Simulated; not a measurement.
# LiMg (R-3m): phonon inputs changed

Which inputs matter for the phonons of LiMg (R-3m), and which break the run?

Main program and level: unnamed code; DFT PBEsol, scalar-relativistic, plane waves, norm-conserving pseudopotentials.

## (1) Set-up

It takes space group R-3m (No. 166, trigonal). Conventional cell: a = 3.097 Å, b = 3.097 Å, c = 15.053 Å, α = 90.00°, β = 90.00°, γ = 120.00°. Nearest to Li lie 6 Mg at 3.08 Å and 6 Li at 3.10 Å. Mg has 6 Li at 3.08 Å and 6 Mg at 3.10 Å nearest. Farther neighbours are not listed.

## (2) Linear response at the zone centre

The cell comes from relaxations at this level that are not shown. The zone centre is the only wavevector solved here; it holds the modes that light can see, as far as symmetry allows. No field response is asked, since the mesh shows no gap.

input.yaml reads:

```yaml
crystal:
  lattice:
    - [1.5484913973, 0.8940219251, 5.0177826427]
    - [-1.5484913973, 0.8940219251, 5.0177826427]
    - [0.0, -1.7880438502, 5.0177826427]
  atoms:
    - { symbol: Li, position: [0.0, 0.0, 0.0] }
    - { symbol: Mg, position: [0.5, 0.5, 0.5] }
kpoints:
  mp_grid: { grid: [15, 15, 15] }
hamiltonian:
  xc: pbesol
  pseudopotentials: { kind: nc }
scf:
  occupations: { method: methfessel_paxton, width: 0.15 }
output:
  eigenvalues: true
phonons:
  method: dfpt
```

Command:

```console
$ dft run input.yaml --threads 4 --pin off --max-ram 7168MiB --backend cpu --events-out ev --progress --plain --runs-dir out
```

Numbers of over 12 decimals in the logs are rounded to 6 here.

What it wrote:

```text
Engine: dft, aarch64-unknown-linux-gnu
Pseudopotentials: kind: nc
Pseudopotential: Li, nc, valence charge 3, recommended cutoff 1006.821291 eV (normal), Li.nc.paw (PseudoDojo's, or run here from an input of PseudoDojo's: the run reads no file of this project's for it)
Pseudopotential: Mg, nc, valence charge 10, recommended cutoff 1142.878222 eV (normal), Mg.nc.paw (PseudoDojo's, or run here from an input of PseudoDojo's: the run reads no file of this project's for it)
Functional definition: PBEsol
  exchange = pbesol_x
  correlation = pbesol_c
Crystal: 2 atoms, lattice volume = 41.679 Å³
Basis set: ecut = 1142.878222 eV, 3663 PW (Γ), exchange–correlation on 120×120×120 points (8 copies of the dense FFT grid, shifted against one another)
Bands: 11, of which v1, the nominal top of the filled ones, is band 7 counted from 1 (6 counted from 0)
Symmetry: 12 space group operations
k-points: 904 of 3375 (irreducible under 2 space group operations, time reversal used)
Non-local potential: Li, projectors of the file, l = 0: 2, l = 1: 2
Non-local potential: Mg, projectors of the file, l = 0: 2, l = 1: 2
Initial density: superposition of atomic densities (chi_scale 0.1, normalization cell, long waves kept (reshape's long-wave potential 0.00 eV rms))
Initial wavefunctions: pseudopotential atomic-orbital guess
Functional: x = pbesol(κ = 0.804, μ = 0.123457), c = pbesol(β = 0.046)
SCF iter   1: F=—  HF=-1808.707347 eV  |F-HF|=—  |Δ(HF+E_count)|=         —  Δρ=1.77e-2  dr2=5.31e-1  ethr=3.10e-3  ⟨swp⟩=5.9  Hψ=69079  notcnv=0
preconditioner: auto → none  [metal: Δε(μ)=0.031 eV  Ē_g=7.347 eV  σ=0.150 eV  W_gap=0.17  n_scr=2 (ndim 8)  ℏωp=10.0 eV  f_vac=0.000  D(μ)=0.68/eV (n_scr^D=2)  sad-step TF]
SCF iter   2: F=—  HF=-1808.620730 eV  |F-HF|=—  |Δ(HF+E_count)|=   8.66e-2  S|Δr|=    0.00e0  Δρ=1.20e-2  dr2=2.55e-1  ethr=3.10e-3  ⟨swp⟩=1.0  Hψ=17178  notcnv=0
SCF iter   3: F=—  HF=-1808.538667 eV  |F-HF|=—  |Δ(HF+E_count)|=   8.21e-2  S|Δr|=    0.00e0  Δρ=2.25e-3  dr2=8.11e-3  ethr=1.96e-3  ⟨swp⟩=2.0  Hψ=14645  notcnv=0  defer=6
SCF iter   4: F=—  HF=-1808.536219 eV  |F-HF|=—  |Δ(HF+E_count)|=   2.45e-3  S|Δr|=    0.00e0  Δρ=4.42e-4  dr2=2.93e-5  ethr=6.24e-5  ⟨swp⟩=1.7  Hψ=12569  notcnv=0  defer=6
SCF iter   5: F=—  HF=-1808.536230 eV  |F-HF|=—  |Δ(HF+E_count)|=   1.18e-5  S|Δr|=    0.00e0  Δρ=9.87e-5  dr2=3.40e-6  ethr=2.25e-7  ⟨swp⟩=2.3  Hψ=13107  notcnv=0  defer=6
SCF iter   6: F=—  HF=-1808.536230 eV  |F-HF|=—  |Δ(HF+E_count)|=   7.94e-7  S|Δr|=    0.00e0  Δρ=1.29e-5  dr2=1.78e-8  ethr=2.61e-8  ⟨swp⟩=2.5  Hψ=15539  notcnv=0  defer=6
SCF iter   7: F=—  HF=-1808.536183 eV  |F-HF|=—  |Δ(HF+E_count)|=   4.70e-5  S|Δr|=    0.00e0  Δρ=2.94e-6  dr2=1.03e-9  ethr=1.37e-10  ⟨swp⟩=2.0  Hψ=15360  notcnv=0  defer=176
SCF iter   8: F=—  HF=-1808.536183 eV  |F-HF|=—  |Δ(HF+E_count)|=  3.15e-10  S|Δr|=    0.00e0  Δρ=7.05e-7  dr2=7.51e-11  ethr=7.96e-12  ⟨swp⟩=2.7  Hψ=15846  notcnv=0  defer=176
SCF iter   9: F=-1808.536183 eV  HF=-1808.536183 eV  |F-HF|=1.36e-12  |Δ(HF+E_count)|=  2.86e-11  S|Δr|=    0.00e0  Δρ=4.48e-8  dr2=2.23e-13  ethr=1.00e-12  ⟨swp⟩=8.0  Hψ=49644  notcnv=0
SCF 1 converged in 9 iterations: F = -1808.536183 eV  dr2 = 2.23e-13
DFPT response loops at Γ: preconditioner auto → Kerker (q_TF=auto, 2.247 Å⁻¹) (partly filled bands, converged f_vac=0.000); β = 1.00, the filter's whole step (`scf.mixing.beta` (0.50) is not read by the response loops under this deck's `scf.mixing.preconditioner`; to damp them name `kerker` or `kerker_dos`, under which they read `scf.mixing.beta`, and type it under 1.00, their step now; both keys bind the ground state too); Broyden in place of MSR1
SCF converged after 9 iterations
Stability not checked: this state was not tested for a lower state beside it, because cold or Methfessel-Paxton smearing, or corrected tetrahedra, fill the levels in a way that the test cannot read (fill_not_monotonic; see scf.lower_state_search)
Free energy (F): -1808.536183 eV
Harris-Foulkes:  -1808.536183 eV  (|F-HF|=1.36e-12)
Internal energy: -1808.536235 eV  (E = F + TS)
E sigma→0 (E₀):  -1808.536196 eV
Entropy (-TS):   0.000052 eV (0.026 meV/atom)
Fermi energy:    3.481504 eV
--- Per-component energies (eV) ---
  E_band       = -459.253403
  E_kinetic    = 1063.021635
  E_local      = -2006.314169  (includes V_loc(G=0)·N_el)
  E_nonlocal   = -616.076717
  E_hartree    = 716.955574
  E_xc         = -255.927166
  E_vxc        = -333.795282  (∫ρ·V_xc dr)
  E_ewald      = -710.195391
  E_smearing   = 0.000052  (= −TS)
  E_closure    = 0.000000  (closes the sum)
  Σ components = -1808.536183   (vs F -1808.536183, Δ=0.00e0)
--- Band table (eV; the first three rows and the last of 904) ---
  k-point 0: bands = [... 3 lower, -39.0425, -39.0425, -2.2563, 2.6709, 4.7027, 16.0285, 16.0285, 16.5423]
  k-point 1: bands = [... 3 lower, -39.0440, -39.0429, -2.1665, 2.7364, 4.7873, 14.6749, 15.4050, 16.0219]
  k-point 2: bands = [... 3 lower, -39.0482, -39.0439, -1.8977, 2.9326, 5.0366, 12.6281, 14.5984, 14.6466]
  k-point 903: bands = [... 3 lower, -39.0440, -39.0429, -1.6766, 0.5863, 9.5640, 11.1700, 14.2713, 14.7953]
--- Phonons (Γ-DFPT): 4 representative perturbations + reference, on 904 of 3375 k-points (Σ response iterations 15) ---
  k mesh reduced under 2 symmetry operations, with k and −k counted as one. Each operation leaves every solved perturbation unchanged. A smaller set is not used because it would not reduce the number of displacements times k-points to solve
  ASR residual: 5.139e-3 → 0.000e0 eV/Å²; symmetrization residual: 8.421e-6 eV/Å²
  ASR residual per site (eV/Å²): 2.19e-5 5.14e-3
  Γ frequencies (cm⁻¹): 0.00 0.00 0.00 155.74 155.74 321.62
  non-analytic LO–TO correction: not included (Born effective charges unavailable; polar crystals: no LO–TO splitting at Γ)
```

Run time: 3.6 min. Hardware: 4 threads of Arm Neoverse V1, shared host; peak memory 3 GiB; 14 min of CPU time.

In the SCF lines HF is the Harris–Foulkes energy and dr2 the Hartree energy of the density residual, in eV; the loop may stop once dr2 is under the threshold and the program's other checks hold. Hψ counts applications of the Hamiltonian.

This step gave:

```yaml
volume_per_atom: 20.84 Å³
gap_on_the_k_mesh: 0 eV
sum_rule_residual_before_enforcement: 0.005139 eV/Å²
point_group: -3m
highest_optical_mode_at_the_zone_centre_no_lo_to_term: 321.6 cm⁻¹
lowest_optical_zone_centre_mode: 155.7 cm⁻¹
```

Patterns of degenerate modes are one choice out of their space. Modes at Γ, with each element's share of the kinetic energy:

```tsv
mode	frequency (cm⁻¹)	symmetry	Li %	Mg %
1	0.0	acoustic	22	78
2	0.0	acoustic	22	78
3	0.0	acoustic	22	78
4	155.7	Eu	78	22
5	155.7	Eu	78	22
6	321.6	A2u	78	22
```

Displacements in mode 5 (155.7 cm⁻¹), the largest set to 1:
```
Li1  1.00  0.00  0.00
Mg2 -0.29  0.00  0.00
```

Displacements in mode 6 (321.6 cm⁻¹), the largest set to 1:
```
Li1  0.00  0.00  1.00
Mg2  0.00  0.00 -0.29
```

Before it was imposed, the acoustic sum rule was missed by 0.0051 eV/Å². Small misses are needed for a sound result but don't prove that mesh and cutoff are converged. The lowest optical mode is real, 156 cm⁻¹.

## (3) Test: one atom moved

The change under test: one atom moved. Away from rest the second derivatives are not those of a minimum. Against the base run the input also has a cap on SCF iterations.

input.yaml, the sections that differ from step 2:

```yaml
crystal:
  lattice:
    - [1.5484913973, 0.8940219251, 5.0177826427]
    - [-1.5484913973, 0.8940219251, 5.0177826427]
    - [0.0, -1.7880438502, 5.0177826427]
  atoms:
    - { symbol: Li, position: [0.0258315933, -0.0258315933, 0.0] }
    - { symbol: Mg, position: [0.5, 0.5, 0.5] }
scf:
  occupations: { method: methfessel_paxton, width: 0.15 }
  max_iter: 80
# kpoints, hamiltonian, output, phonons: as in step 2
```

What it wrote:

```text
zone centre: on kpoints.mp_grid the ground state, and the responses unless they are solved on pairs of k-points, stand on 904 of the mesh's 3375 k-points, reduced under 2 symmetry operations, with k and −k counted as one. Each operation leaves every solved displacement unchanged or reverses it
[...]
Crystal: 2 atoms, lattice volume = 41.679 Å³
Basis set: ecut = 1142.878222 eV, 3663 PW (Γ), exchange–correlation on 120×120×120 points (8 copies of the dense FFT grid, shifted against one another)
Bands: 11, of which v1, the nominal top of the filled ones, is band 7 counted from 1 (6 counted from 0)
Symmetry: 2 space group operations
k-points: 904 of 3375 (time reversal used)
[...]
SCF iter   1: F=—  HF=-1808.705827 eV  |F-HF|=—  |Δ(HF+E_count)|=         —  Δρ=1.77e-2  dr2=5.31e-1  ethr=3.10e-3  ⟨swp⟩=5.9  Hψ=69164  notcnv=0
[...]
SCF iter   9: F=-1808.534645 eV  HF=-1808.534645 eV  |F-HF|=0.00e0  |Δ(HF+E_count)|=  2.91e-11  S|Δr|=    0.00e0  Δρ=4.58e-8  dr2=2.24e-13  ethr=1.00e-12  ⟨swp⟩=8.0  Hψ=49591  notcnv=0
SCF 1 converged in 9 iterations: F = -1808.534645 eV  dr2 = 2.24e-13
[...]
SCF converged after 9 iterations
[...]
Free energy (F): -1808.534645 eV
[...]
Internal energy: -1808.534698 eV  (E = F + TS)
E sigma→0 (E₀):  -1808.534658 eV
Entropy (-TS):   0.000052 eV (0.026 meV/atom)
Fermi energy:    3.481933 eV
[...]
--- Band table (eV; the first three rows and the last of 904) ---
  k-point 0: bands = [... 3 lower, -39.0430, -39.0429, -2.2563, 2.6704, 4.7030, 16.0213, 16.0235, 16.5449]
  k-point 1: bands = [... 3 lower, -39.0444, -39.0433, -2.1665, 2.7360, 4.7876, 14.6738, 15.4069, 16.0178]
  k-point 2: bands = [... 3 lower, -39.0486, -39.0444, -1.8977, 2.9323, 5.0367, 12.6283, 14.5784, 14.6709]
  k-point 903: bands = [... 3 lower, -39.0444, -39.0433, -1.6767, 0.5865, 9.5626, 11.1694, 14.2749, 14.7978]
[...]
ASR residual: 5.143e-3 → 0.000e0 eV/Å²; symmetrization residual: 6.402e-6 eV/Å²
  ASR residual per site (eV/Å²): 1.96e-5 5.14e-3
  Γ frequencies (cm⁻¹): 0.00 0.00 0.00 154.73 155.40 322.22
[...]
```

It took 5.2 min on 4 threads; peak memory 3 GiB.

The run finished. A setting was moved off its sound value on purpose, so it serves as a test and not as the result.

The fault put into the input: an atom off its rest position.

## (4) Test: first element's mass doubled

The change under test: first element's mass doubled. Force constants stay, and frequencies scale with the masses. Against the base run the input also has a 2×2×2 q mesh and a 16×16×16 k mesh.

input.yaml reads:

```yaml
crystal:
  lattice:
    - [1.5484913973, 0.8940219251, 5.0177826427]
    - [-1.5484913973, 0.8940219251, 5.0177826427]
    - [0.0, -1.7880438502, 5.0177826427]
  atoms:
    - { symbol: Li, position: [0.0, 0.0, 0.0] }
    - { symbol: Mg, position: [0.5, 0.5, 0.5] }
kpoints:
  mp_grid: { grid: [16, 16, 16] }
hamiltonian:
  xc: pbesol
  pseudopotentials: { kind: nc }
scf:
  occupations: { method: methfessel_paxton, width: 0.15 }
output:
  eigenvalues: true
phonons:
  method: dfpt
  qmesh: [2, 2, 2]
  temperatures: { t_max: 1000, t_step: 50 }
  qpath:
    path:
      - [[0.0, 0.0, 0.0], [0.5, 0.5, 0.5], [0.81217013, 0.18782987, 0.5]]
      - [[0.5, -0.18782987, 0.18782987], [0.5, 0.0, 0.0], [0.0, 0.0, 0.0], [0.34391493, -0.34391493, 0.0]]
      - [[0.65608507, 0.0, 0.34391493], [0.5, 0.0, 0.5], [0.0, 0.0, 0.0]]
    npoints: 10
  masses: [{ species: Li, mass: 13.88 }]
```

What it wrote:

```text
Engine: dft, aarch64-unknown-linux-gnu
Pseudopotentials: kind: nc
Pseudopotential: Li, nc, valence charge 3, recommended cutoff 1006.821291 eV (normal), Li.nc.paw (PseudoDojo's, or run here from an input of PseudoDojo's: the run reads no file of this project's for it)
Pseudopotential: Mg, nc, valence charge 10, recommended cutoff 1142.878222 eV (normal), Mg.nc.paw (PseudoDojo's, or run here from an input of PseudoDojo's: the run reads no file of this project's for it)
Functional definition: PBEsol
  exchange = pbesol_x
  correlation = pbesol_c
Crystal: 2 atoms, lattice volume = 41.679 Å³
Basis set: ecut = 1142.878222 eV, 3663 PW (Γ), exchange–correlation on 120×120×120 points (8 copies of the dense FFT grid, shifted against one another)
Bands: 11, of which v1, the nominal top of the filled ones, is band 7 counted from 1 (6 counted from 0)
Symmetry: 12 space group operations
k-points: 417 of 4096
Non-local potential: Li, projectors of the file, l = 0: 2, l = 1: 2
Non-local potential: Mg, projectors of the file, l = 0: 2, l = 1: 2
Initial density: superposition of atomic densities (chi_scale 0.1, normalization cell, long waves kept (reshape's long-wave potential 0.00 eV rms))
Initial wavefunctions: pseudopotential atomic-orbital guess
Functional: x = pbesol(κ = 0.804, μ = 0.123457), c = pbesol(β = 0.046)
SCF iter   1: F=—  HF=-1808.702504 eV  |F-HF|=—  |Δ(HF+E_count)|=         —  Δρ=1.77e-2  dr2=5.30e-1  ethr=3.10e-3  ⟨swp⟩=5.9  Hψ=31898  notcnv=0
preconditioner: auto → none  [metal: Δε(μ)=0.004 eV  Ē_g=7.344 eV  σ=0.150 eV  W_gap=0.02  n_scr=2 (ndim 8)  ℏωp=10.0 eV  f_vac=0.000  D(μ)=0.97/eV (n_scr^D=2)  sad-step TF]
SCF iter   2: F=—  HF=-1808.615832 eV  |F-HF|=—  |Δ(HF+E_count)|=   8.67e-2  S|Δr|=    0.00e0  Δρ=1.21e-2  dr2=2.56e-1  ethr=3.10e-3  ⟨swp⟩=1.0  Hψ=7923  notcnv=0
SCF iter   3: F=—  HF=-1808.533801 eV  |F-HF|=—  |Δ(HF+E_count)|=   8.20e-2  S|Δr|=    0.00e0  Δρ=2.22e-3  dr2=7.55e-3  ethr=1.97e-3  ⟨swp⟩=2.1  Hψ=6682  notcnv=0  defer=8
SCF iter   4: F=—  HF=-1808.531541 eV  |F-HF|=—  |Δ(HF+E_count)|=   2.26e-3  S|Δr|=    0.00e0  Δρ=4.62e-4  dr2=2.36e-5  ethr=5.81e-5  ⟨swp⟩=1.7  Hψ=6001  notcnv=0  defer=8
SCF iter   5: F=—  HF=-1808.531554 eV  |F-HF|=—  |Δ(HF+E_count)|=   1.29e-5  S|Δr|=    0.00e0  Δρ=1.27e-4  dr2=3.66e-6  ethr=1.82e-7  ⟨swp⟩=2.6  Hψ=7293  notcnv=0  defer=8
SCF iter   6: F=—  HF=-1808.531553 eV  |F-HF|=—  |Δ(HF+E_count)|=   1.53e-6  S|Δr|=    0.00e0  Δρ=2.72e-5  dr2=8.58e-8  ethr=2.82e-8  ⟨swp⟩=2.1  Hψ=7049  notcnv=0  defer=8
SCF iter   7: F=—  HF=-1808.531506 eV  |F-HF|=—  |Δ(HF+E_count)|=   4.70e-5  S|Δr|=    0.00e0  Δρ=1.78e-6  dr2=4.19e-10  ethr=6.60e-10  ⟨swp⟩=2.0  Hψ=6966  notcnv=0  defer=83
SCF iter   8: F=—  HF=-1808.531506 eV  |F-HF|=—  |Δ(HF+E_count)|=  2.42e-10  S|Δr|=    0.00e0  Δρ=9.13e-7  dr2=1.01e-10  ethr=3.22e-12  ⟨swp⟩=2.6  Hψ=7074  notcnv=0  defer=83
SCF iter   9: F=-1808.531506 eV  HF=-1808.531506 eV  |F-HF|=1.36e-12  |Δ(HF+E_count)|=  4.66e-11  S|Δr|=    0.00e0  Δρ=3.86e-8  dr2=2.61e-13  ethr=1.00e-12  ⟨swp⟩=6.4  Hψ=21720  notcnv=0
SCF 1 converged in 9 iterations: F = -1808.531506 eV  dr2 = 2.61e-13
phonons: the bands overlap, so this run is a metal and interpolates without the dipole-dipole term. If the crystal is really an insulator or semiconductor, its LO-TO splitting is missing
NSCF: frozen V_eff on 417 k-points
NSCF: frozen V_eff on 1098 k-points
DFPT response loops at q = (0, 0, 0) (fractional): preconditioner auto → Kerker (q_TF=auto, 2.247 Å⁻¹) (partly filled bands, converged f_vac=0.000); β = 1.00, the filter's whole step (`scf.mixing.beta` (0.50) is not read by the response loops under this deck's `scf.mixing.preconditioner`; to damp them name `kerker` or `kerker_dos`, under which they read `scf.mixing.beta`, and type it under 1.00, their step now; both keys bind the ground state too); Broyden in place of MSR1
NSCF: frozen V_eff on 2196 k-points
DFPT response loops at q = (0, 0, -0.5) (fractional): mixed as the last ones told, above
```

The job ended after 6.5 min (4 threads; peak memory 3.9 GiB).

The run was cut off at the time limit after its SCF cycle had converged; no result of it is taken.

The program's message: “Warning: RAYON_NUM_THREADS=4 ignor”

## (5) Test: Gaussian smearing 0.3 eV

The change under test: Gaussian smearing 0.3 eV. Smearing changes how the states near the Fermi level or the gap screen a displacement. Against the base run the input also has a 2×2×2 q mesh and a 16×16×16 k mesh.

Changes to input.yaml since step 4:

```diff
@@ -14,3 +14,3 @@
 scf:
-  occupations: { method: methfessel_paxton, width: 0.15 }
+  occupations: { method: gaussian, width: 0.3 }
 output:
@@ -27,2 +27 @@
     npoints: 10
-  masses: [{ species: Li, mass: 13.88 }]
```

What it wrote:

```text
Engine: dft, aarch64-unknown-linux-gnu
Pseudopotentials: kind: nc
Pseudopotential: Li, nc, valence charge 3, recommended cutoff 1006.821291 eV (normal), Li.nc.paw (PseudoDojo's, or run here from an input of PseudoDojo's: the run reads no file of this project's for it)
Pseudopotential: Mg, nc, valence charge 10, recommended cutoff 1142.878222 eV (normal), Mg.nc.paw (PseudoDojo's, or run here from an input of PseudoDojo's: the run reads no file of this project's for it)
Functional definition: PBEsol
  exchange = pbesol_x
  correlation = pbesol_c
Crystal: 2 atoms, lattice volume = 41.679 Å³
Basis set: ecut = 1142.878222 eV, 3663 PW (Γ), exchange–correlation on 120×120×120 points (8 copies of the dense FFT grid, shifted against one another)
Bands: 11, of which v1, the nominal top of the filled ones, is band 7 counted from 1 (6 counted from 0)
Symmetry: 12 space group operations
k-points: 417 of 4096
Non-local potential: Li, projectors of the file, l = 0: 2, l = 1: 2
Non-local potential: Mg, projectors of the file, l = 0: 2, l = 1: 2
Initial density: superposition of atomic densities (chi_scale 0.1, normalization cell, long waves kept (reshape's long-wave potential 0.00 eV rms))
Initial wavefunctions: pseudopotential atomic-orbital guess
Functional: x = pbesol(κ = 0.804, μ = 0.123457), c = pbesol(β = 0.046)
SCF iter   1: F=—  HF=-1808.721787 eV  |F-HF|=—  |Δ(HF+E_count)|=         —  Δρ=1.77e-2  dr2=5.29e-1  ethr=3.10e-3  ⟨swp⟩=5.1  Hψ=29501  notcnv=0
preconditioner: auto → none  [metal: Δε(μ)=0.004 eV  Ē_g=7.343 eV  σ=0.300 eV  W_gap=0.01  n_scr=2 (ndim 8)  ℏωp=10.0 eV  f_vac=0.000  D(μ)=0.81/eV (n_scr^D=2)  sad-step TF]
SCF iter   2: F=—  HF=-1808.635334 eV  |F-HF|=—  |Δ(HF+E_count)|=   8.65e-2  Δρ=1.20e-2  dr2=2.54e-1  ethr=3.10e-3  ⟨swp⟩=1.0  Hψ=7923  notcnv=0
SCF iter   3: F=—  HF=-1808.554020 eV  |F-HF|=—  |Δ(HF+E_count)|=   8.13e-2  Δρ=2.19e-3  dr2=7.61e-3  ethr=1.95e-3  ⟨swp⟩=1.8  Hψ=5357  notcnv=0
SCF iter   4: F=—  HF=-1808.551721 eV  |F-HF|=—  |Δ(HF+E_count)|=   2.30e-3  Δρ=4.34e-4  dr2=2.21e-5  ethr=5.85e-5  ⟨swp⟩=1.7  Hψ=6026  notcnv=0
SCF iter   5: F=—  HF=-1808.551731 eV  |F-HF|=—  |Δ(HF+E_count)|=   9.32e-6  Δρ=1.17e-4  dr2=3.96e-6  ethr=1.70e-7  ⟨swp⟩=2.7  Hψ=7376  notcnv=0
SCF iter   6: F=—  HF=-1808.551727 eV  |F-HF|=—  |Δ(HF+E_count)|=   3.25e-6  Δρ=2.27e-5  dr2=6.03e-8  ethr=3.05e-8  ⟨swp⟩=2.5  Hψ=7124  notcnv=0
SCF iter   7: F=—  HF=-1808.551684 eV  |F-HF|=—  |Δ(HF+E_count)|=   4.36e-5  Δρ=2.22e-6  dr2=7.98e-10  ethr=4.64e-10  ⟨swp⟩=2.1  Hψ=6865  notcnv=0  defer=17
SCF iter   8: F=—  HF=-1808.551684 eV  |F-HF|=—  |Δ(HF+E_count)|=  3.62e-11  Δρ=1.17e-6  dr2=1.73e-10  ethr=6.14e-12  ⟨swp⟩=1.9  Hψ=5102  notcnv=0  defer=17
SCF iter   9: F=-1808.551684 eV  HF=-1808.551684 eV  |F-HF|=4.55e-13  |Δ(HF+E_count)|=  8.23e-11  Δρ=2.28e-8  dr2=1.04e-13  ethr=1.00e-12  ⟨swp⟩=5.7  Hψ=22968  notcnv=0
SCF 1 converged in 9 iterations: F = -1808.551684 eV  dr2 = 1.04e-13
phonons: the bands overlap, so this run is a metal and interpolates without the dipole-dipole term. If the crystal is really an insulator or semiconductor, its LO-TO splitting is missing
NSCF: frozen V_eff on 417 k-points
NSCF: frozen V_eff on 1098 k-points
DFPT response loops at q = (0, 0, 0) (fractional): preconditioner auto → Kerker (q_TF=auto, 2.247 Å⁻¹) (partly filled bands, converged f_vac=0.000); β = 1.00, the filter's whole step (`scf.mixing.beta` (0.50) is not read by the response loops under this deck's `scf.mixing.preconditioner`; to damp them name `kerker` or `kerker_dos`, under which they read `scf.mixing.beta`, and type it under 1.00, their step now; both keys bind the ground state too); Broyden in place of MSR1
NSCF: frozen V_eff on 2196 k-points
DFPT response loops at q = (0, 0, -0.5) (fractional): mixed as the last ones told, above
NSCF: frozen V_eff on 4104 k-points
DFPT response loops at q = (0, -0.5, -0.5) (fractional): mixed as the last ones told, above
phonons.qmesh, q = [0.0000, -0.5000, -0.5000]: its response loops start from zero, take more passes and end by a threshold: the memory limit or budget leaves too little room for the subspace of the ground state's own states beside the solves, or none could be made (phonons.method)
```

It took 6.5 min on 4 threads; peak memory 5.9 GiB.

The run was cut off at the time limit after its SCF cycle had converged; no result of it is taken.

The program's message: “Warning: RAYON_NUM_THREADS=4 ignor”

[end of part 1 of 2]

[Logs are printed without paths, hosts, clocks, repeated set-up lines and the standing remarks that a program may print on its own settings, such as how far it seeks lower states.]

[Hosts, paths, dates, database ids (printed as entryN), source tags and the programs' standing remarks are cut or masked in the printed files.]
